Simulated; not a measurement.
In doubt: masses and optical values from hybrid runs of this build are listed as unsure (in some of the runs), which bears on the screening that GW takes from such a start.

The crystal is CrPbO4 (Crocoite).

The structure is monoclinic, space group P2_1/c (No. 14). Conventional cell: a = 6.790 Å, b = 7.430 Å, c = 8.718 Å, α = 90.00°, β = 127.10°, γ = 90.00°. Nearest to Cr lie 4 O at 1.63 to 1.66 Å. Nearest to Pb lie 6 O at 2.46 to 2.73 Å. O has 1 Cr at 1.66 Å and 2 Pb at 2.46 to 2.54 Å nearest. O has 1 Cr at 1.64 Å and 1 Pb at 2.47 Å nearest. O has 1 Cr at 1.64 Å and 1 Pb at 2.53 Å nearest. O has 1 Cr at 1.63 Å and 2 Pb at 2.56 to 2.73 Å nearest. Farther neighbours and most contacts between anions are not listed.

```xyz
24
Lattice="6.7900 0.0000 0.0000 0.0000 7.4300 0.0000 -5.2587 0.0000 6.9534" Properties=species:S:1:pos:R:3 pbc="T T T"
Cr    0.4355    1.2247    5.5540
Cr   -1.5335    4.9397    4.8761
Cr    1.0958    6.2053    1.3994
Cr    3.0649    2.4903    2.0773
Pb   -2.8533    0.9965    5.4531
Pb    1.7554    4.7115    4.9770
Pb    4.3847    6.4335    1.5003
Pb   -0.2240    2.7185    1.9764
O    -0.6510    0.7025    6.6916
O    -0.4470    4.4175    3.7385
O     2.1824    6.7275    0.2618
O     1.9783    3.0125    3.2149
O     1.2014    2.5761    6.0872
O    -2.2994    6.2911    4.3429
O     0.3299    4.8539    0.8662
O     3.8307    1.1389    2.6105
O    -2.6789    3.8110    5.1836
O     1.5809    7.5260    5.2465
O     4.2102    3.6190    1.7698
O    -0.0495   -0.0960    1.7069
O    -0.4694    1.5643    4.2462
O    -0.6286    5.2793    6.1838
O     2.0008    5.8657    2.7071
O     2.1599    2.1507    0.7696
```

Geometry: measured cell, ions relaxed with LDA. The runs that relaxed it are not among those shown. Spin-orbit coupling is left out unless a run names it.

Gaps computed with an electronic-structure code without a self-energy: HSE06 2.76 eV.

Q: Estimate the G0W0@HSE06 gap with 4×2×2 mesh, 1463 empty bands, screening to 150 eV, hard PAW files.

About 3.62 eV: on its mesh the run moves the gap from 2.83 eV by +0.86 eV, and the mesh misses the edges by 0.07 eV. Bands and cutoff are finite, so the gap is not at the basis limit. The miss can reach some tenths of an eV and take either sign; the mesh is an error of its own. The 4×2×2 mesh is coarse for this cell (its supercell is 15 Å along the shortest edge). The RPA ε∞ on it, from the HSE06 start, is 3.62, 3.84 and 4.44; such meshes misread the long-range screening, most where the gap is narrow. The runs have no spin polarisation. For a closed low-spin shell that is the natural state; where a d or f shell is open it is a constraint, and the gap is then not the crystal's own. With d states at the gap, one-shot GW leans hard on its start. The many-body steps are scalar-relativistic: spin-orbit coupling is not in them.

Measured cost of the runs behind these results (HSE06, CrPbO4, 24 atoms, k-mesh 4×2×2), all on 1 × NVIDIA GB200 (shared by up to 2 runs) with 16 threads of Arm Neoverse V2, shared host:

| run | cutoff | empty bands | screening cutoff | frequencies | wall time |
| --- | --- | --- | --- | --- | --- |
| SCF and bands | 420 eV | – | – | – | 28 s |
| G0W0 | 930 eV | 1463 | 150 eV | contour deformation | 9.9 min |

[Paths, hosts, dates, memory and timing lines, banners, echoed tables and standing remarks are left out of the program output.]

[Logs are printed without paths, hosts, clocks, repeated set-up lines and the standing remarks that a program may print on its own settings, such as how far it seeks lower states.]

[Runs of the session that timed out or met a known fault of the program may be left out.]

[Cells called generated may have been cut or substituted from an entry of the Crystallography Open Database or the Materials Project.]

[Hosts, paths, dates, database ids (printed as entryN), source tags and the programs' standing remarks are cut or masked in the printed files.]
